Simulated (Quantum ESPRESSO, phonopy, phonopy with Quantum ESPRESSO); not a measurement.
# Grüneisen parameters and expansion of K (Im-3m)

Which modes of K drive its thermal expansion?

Experimental results on record:
- heat capacity C_P per formula unit 29.4 J/mol/K near room temperature (given in “High-Throughput Prediction of Finite-Temperature Properties using the Quasi-Harmonic Approximation”, 2016, arXiv:1603.06924)

Main program and level: Quantum ESPRESSO 7.5; DFT PBEsol, scalar-relativistic, plane waves, GBRV ultrasoft pseudopotentials.

The database entry behind the starting cell lists a temperature near 5 K, so it need not match the best structure at ambient conditions.

**1. The structure**

Symmetry: Im-3m, No. 229, cubic system. Conventional cell: a = 5.225 Å, b = 5.225 Å, c = 5.225 Å, α = 90.00°, β = 90.00°, γ = 90.00°. K has 8 K at 4.52 Å nearest.

**2. Probe on a coarse mesh**

A cheap single point shows whether the cell is a metal or an insulator and how far it is from rest; that sets the k-mesh and the occupations of what follows.

Contents of probe.in:

```
&CONTROL
  calculation = 'scf'
  prefix      = 'x'
  outdir      = './tmp'
  pseudo_dir  = './pseudo'
  tprnfor     = .true.
  tstress     = .true.
  verbosity   = 'high'
/
&SYSTEM
  ibrav       = 0
  nat         = 1
  ntyp        = 1
  ecutwfc     = 40.0
  ecutrho     = 240.0
  occupations = 'smearing'
  smearing    = 'gaussian'
  degauss     = 0.01
/
&ELECTRONS
  conv_thr         = 1.0d-07
  mixing_beta      = 0.7
  electron_maxstep = 100
/
ATOMIC_SPECIES
 K      39.0983  K.upf
CELL_PARAMETERS angstrom
    -2.612500000    2.612500000    2.612500000
     2.612500000   -2.612500000    2.612500000
     2.612500000    2.612500000   -2.612500000
ATOMIC_POSITIONS crystal
 K      0.000000000   0.000000000   0.000000000
K_POINTS automatic
 6 6 6 0 0 0
```

Command:

```console
> OMP_NUM_THREADS=1 mpirun -n 8 pw.x -nk 8 -in probe.in > probe.out
```

The runs that follow: relaxation; self-consistent run; forces on a displaced cell, k-mesh 5×5×5; phonons, k-mesh 10×10×10, supercell k mesh 5×5×5; self-consistent run, V/V0 1.02; A displaced supercell, k-mesh 5×5×5; lattice dynamics at this volume, k-mesh 10×10×10, supercell k mesh 5×5×5; ground state at this cell, V/V0 0.98; forces on a displaced cell, k-mesh 5×5×5 (run 2); lattice dynamics at this volume, k-mesh 10×10×10, supercell k mesh 5×5×5 (run 2); ground state at this cell, V/V0 1.04; A displaced supercell, k-mesh 5×5×5 (run 2); phonons, k-mesh 10×10×10, supercell k mesh 5×5×5 (run 2); ground state at this cell, V/V0 1.06; A displaced supercell, k-mesh 4×4×4; phonons, k-mesh 8×8×8, supercell k mesh 4×4×4; ground state at this cell, V/V0 1.085; forces on a displaced cell, k-mesh 4×4×4; lattice dynamics at this volume, k-mesh 8×8×8, supercell k mesh 4×4×4; mode Grüneisen parameters; quasi-harmonic fit by phonopy. Settings of the main run: cutoff 40 Ry, 10×10×10 k-mesh, Marzari-Vanderbilt occupations, smearing width 0.02 Ry, 2×2×2 supercell, supercell k mesh 5×5×5, displacement 0.02 Å.

Q: Predict the mean mode Grüneisen parameter at 300 K.

The free-energy minimum reaches the edge of the computed volumes already at low temperature, so no expansion is given. The heat-capacity-weighted Grüneisen parameter goes from 1.02 at 50 K to 1.05 at 800 K. Weighting γ by the density of states and each mode's heat capacity at 300 K, modes below 30 cm⁻¹ give about 10 % of the sum of γC that drives the expansion, those up to 60 cm⁻¹ 35 % and the rest 55 %.

| Property | Result |
| --- | --- |
| mean mode Grüneisen parameter at 300 K | 1.05 |

Among the labelled points γ is largest for branch 3 at N (89.1 cm⁻¹, 1.4) and smallest for branch 1 at N (18.4 cm⁻¹, 0.64). The supercell is small: only its own wavevectors are exact, and branches between them are interpolated and can be misplaced.

Measured cost of this study's runs, whether or not they are used above (Quantum ESPRESSO's pw.x, PBEsol, K, cutoff 40 Ry), all on 8 MPI ranks of Arm Neoverse V1, shared host:

| run | atoms | k-mesh | supercell | runs | wall time |
| --- | --- | --- | --- | --- | --- |
| SCF | 1 | 6×6×6 | – | 1 | 2.5 s |
| cell relaxation | 1 | 10×10×10 | – | 1 | 29 s |
| SCF | 1 | 10×10×10 | – | 6 | 5.8 to 8.3 s each |
| SCF | 8 in the unit cell | 5×5×5 | 2×2×2 | 4 | 3.3 to 3.7 min each |
| SCF | 8 in the unit cell | 4×4×4 | 2×2×2 | 2 | 1.8 to 2.2 min each |

[Logs are printed without paths, hosts, clocks, repeated set-up lines and the standing remarks that a program may print on its own settings, such as how far it seeks lower states.]

[Hosts, paths, dates, database ids (printed as entryN), source tags and the programs' standing remarks are cut or masked in the printed files.]

[A step with changed settings may run another functional than the one named; its input shows which.]

[Pressures of single members of a volume series are the stress at the run's cutoff; with an incomplete basis they can lie off −dE/dV of the same runs, and they are not shown converged.]
